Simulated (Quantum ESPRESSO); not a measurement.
## EuZrO3 with and without spin polarisation

Does EuZrO3 keep a moment from a parallel start?

Calculated with Quantum ESPRESSO 7.5; PBE with U = 6 eV on Eu f (atomic projectors); plane waves with SSSP 1.3 efficiency PBE potentials, no spin-orbit coupling.

Report form: the programs' logs are mostly left out.

**1. The starting structure**

The structure is cubic, space group Pm-3m (No. 221). The conventional cell has a = 4.197 Å, b = 4.197 Å, c = 4.197 Å, α = 90.00°, β = 90.00°, γ = 90.00°. Nearest to Eu lie 12 O at 2.97 Å. Zr has 6 O at 2.10 Å nearest. O has 2 Zr at 2.10 Å and 4 Eu at 2.97 Å nearest. Farther neighbours and most contacts between anions are not listed.

Structure file:

```cif
data_structure
_symmetry_space_group_name_H-M 'P 1'
_symmetry_Int_Tables_number 1
_cell_length_a 4.1973
_cell_length_b 4.1973
_cell_length_c 4.1973
_cell_angle_alpha 90.000
_cell_angle_beta 90.000
_cell_angle_gamma 90.000
_cell_volume 73.95
loop_
_atom_site_label
_atom_site_type_symbol
_atom_site_fract_x
_atom_site_fract_y
_atom_site_fract_z
_atom_site_occupancy
Eu1 Eu 0.00000 0.00000 0.00000 1
Zr2 Zr 0.50000 0.50000 0.50000 1
O3 O 0.00000 0.50000 0.50000 1
O4 O 0.50000 0.00000 0.50000 1
O5 O 0.50000 0.50000 0.00000 1
```

The cell comes from Materials Project 2023-11-01, a database of computed structures, and need not be the stable phase.

**2. Run 1, typed as ferro +**

The signs are those of the starting moments on the seeded atoms, the atoms that are given a moment.

Contents of pw.in:

```
&CONTROL
  calculation = 'scf'
  prefix = 'pwscf'
  outdir = './tmp'
  pseudo_dir = './pseudo'
  disk_io = 'nowf'
/
&SYSTEM
  ibrav = 0
  nat = 5
  ntyp = 3
  ecutwfc = 55
  ecutrho = 440
  nbnd = 36
  occupations = 'smearing'
  smearing = 'fd'
  degauss = 0.00999582
  nspin = 2
  starting_magnetization(1) = 0.4118
  starting_magnetization(2) = 0
  starting_magnetization(3) = 0
/
&ELECTRONS
  conv_thr = 1d-08
  electron_maxstep = 150
  mixing_beta = 0.3
/
ATOMIC_SPECIES
Eu    151.9640 Eu.paw.z_17.atompaw.wentzcovitch.v1.2.upf
Zr     91.2240 Zr_pbe_v1.uspp.F.UPF
O      15.9990 O.pbe-n-kjpaw_psl.0.1.UPF
CELL_PARAMETERS angstrom
   4.1973330000    0.0000000000    0.0000000000
   0.0000000000    4.1973330000    0.0000000000
   0.0000000000    0.0000000000    4.1973330000
ATOMIC_POSITIONS crystal
Eu      0.0000000000    0.0000000000    0.0000000000
Zr      0.5000000000    0.5000000000    0.5000000000
O       0.0000000000    0.5000000000    0.5000000000
O       0.5000000000    0.0000000000    0.5000000000
O       0.5000000000    0.5000000000    0.0000000000
K_POINTS automatic
6 6 6 0 0 0
HUBBARD {atomic}
U Eu-4f 6.0000
```

Command:

```sh
> OMP_NUM_THREADS=1 mpirun -n 2 pw.x -nk 2 -in pw.in > pw.out
```

Run time: 91 s. Hardware: 2 MPI ranks of Arm Neoverse V2, shared host; peak memory 1 GiB.

Spin moment in the atom's sphere by atom:

| atom | spin moment in the atom's sphere (μB) |
| --- | --- |
| Eu1 | 6.88 |
| Zr2 | 0.00 |
| O3 | -0.02 |
| O4 | -0.02 |
| O5 | -0.02 |

Numbers from this step:

```
smearing term TS       : 3.13e-4 eV
magnetization          : 7 μB
absolute magnetization : 7.104 μB
final state            : ferromagnetic
```

**3. Run 2, typed as no spin polarisation**

Edit pw.in of step 2 so:

```diff
@@ -13,3 +13,3 @@
   ecutrho = 440
-  nbnd = 36
+  nbnd = 33
   occupations = 'smearing'
@@ -17,6 +17,2 @@
   degauss = 0.00999582
-  nspin = 2
-  starting_magnetization(1) = 0.4118
-  starting_magnetization(2) = 0
-  starting_magnetization(3) = 0
 /
```

Wall time 86 s (2 MPI ranks); peak memory 0.93 GiB.

Read from the output:

* smearing term TS: 0.3665 eV
* final state: non-magnetic (no spin polarisation)

**4. The states side by side**

An order is kept where moments of 0.15 μB or more survive with the typed signs; meshes match where a doubled cell samples the same k points as the first cell.

Orders:

| start | final state | typed order kept | energy over the lowest (meV a seeded atom) | largest site moment (μB) | net moment (μB a cell of the first run) | mesh matched | CPU time (s) |
| --- | --- | --- | --- | --- | --- | --- | --- |
| ferro + | ferromagnetic | yes | 0 | 6.883 | 7 | yes | 182.3 |
| no spin polarisation | non-magnetic | - | 9791 | 0 | 0 | yes | 172.6 |

**5. The lowest state again, with its states saved**

Edit pw.in of step 3 so:

```diff
@@ -5,3 +5,3 @@
   pseudo_dir = './pseudo'
-  disk_io = 'nowf'
+  disk_io = 'low'
 /
@@ -9,2 +9,3 @@
   ibrav = 0
+  celldm(1) = 8
   nat = 5
@@ -13,3 +14,3 @@
   ecutrho = 440
-  nbnd = 33
+  nbnd = 40
   occupations = 'smearing'
@@ -17,2 +18,6 @@
   degauss = 0.00999582
+  nspin = 2
+  starting_magnetization(1) = 0.4118
+  starting_magnetization(2) = 0
+  starting_magnetization(3) = 0
 /
@@ -27,6 +32,6 @@
 O      15.9990 O.pbe-n-kjpaw_psl.0.1.UPF
-CELL_PARAMETERS angstrom
-   4.1973330000    0.0000000000    0.0000000000
-   0.0000000000    4.1973330000    0.0000000000
-   0.0000000000    0.0000000000    4.1973330000
+CELL_PARAMETERS alat
+   0.9914762279817    0.0000000000000    0.0000000000000
+   0.0000000000000    0.9914762279817    0.0000000000000
+   0.0000000000000    0.0000000000000    0.9914762279817
 ATOMIC_POSITIONS crystal
```

Wall time 87 s (2 MPI ranks); peak memory 1 GiB; 2.9 min of CPU time.

This step gave:

| Property | Result |
| --- | --- |
| smearing term TS | 3.13e-4 eV |
| magnetization | 7 μB |
| absolute magnetization | 7.104 μB |
| final state | ferromagnetic |
| largest moment | 6.883 μB |

**6. Another way to count moments**

projwfc.x projects the saved states on orthogonalised atomic orbitals of the pseudopotential files.

Wall time 4.1 s (2 MPI ranks); peak memory 0.39 GiB; 8.3 s of CPU time.

| atom | moment in the sphere (μB) | Löwdin moment (μB) | Löwdin charge (e) |
| --- | --- | --- | --- |
| Eu1 | 6.883 | 7.029 | 16.620 |
| Zr2 | 0.004 | 0.015 | 11.207 |
| O3 | -0.017 | -0.017 | 6.359 |
| O4 | -0.017 | -0.017 | 6.359 |
| O5 | -0.017 | -0.017 | 6.359 |

**7. Occupations of the corrected shells in the lowest state**

Occupations of the Hubbard shells:

| block | type | shell | spin | electrons | occupation numbers |
| --- | --- | --- | --- | --- | --- |
| 1 | Eu | 4f | up | 6.963 | 0.989 0.995 0.995 0.995 0.997 0.997 0.997 |
| 1 | Eu | 4f | down | 0.0134 | 0.001 0.001 0.001 0.001 0.003 0.003 0.003 |

**8. Summary of results**

```json
{
  "state found": "ferromagnetic (from ferro +)",
  "largest site moment": "6.88 μB",
  "state without moments (under the same U)": "9791 meV a seeded atom higher"
}
```

Under a U the spinless run pays the Hubbard penalty of a partly filled shell, so its energy overstates what forming the moments gains. The largest moment reads 6.88 μB in the sphere and 7.03 μB by Löwdin projection; a site moment hangs on how space is shared out. No opposed start was run, so this says nothing of the order that the crystal takes. The 4f shell is half filled, so the spin-only picture is fair. Energies are free energies at an electronic temperature of 1580 K, which lowers moments and differences where the moments are itinerant. In another run degenerate orbitals of a corrected shell are partly filled, so under the U its energy may be too high.

[Logs and program files are shortened in this print: banners, set-up blocks, solver, clock and traceback lines can be left out without a mark of their own.]

[Logs are printed without paths, hosts, clocks, repeated set-up lines and the standing remarks that a program may print on its own settings, such as how far it seeks lower states.]

[Hosts, paths, dates, database ids (printed as entryN), source tags and the programs' standing remarks are cut or masked in the printed files.]

[Where a cell is said to come from a database of computed structures, the database is the Materials Project.]
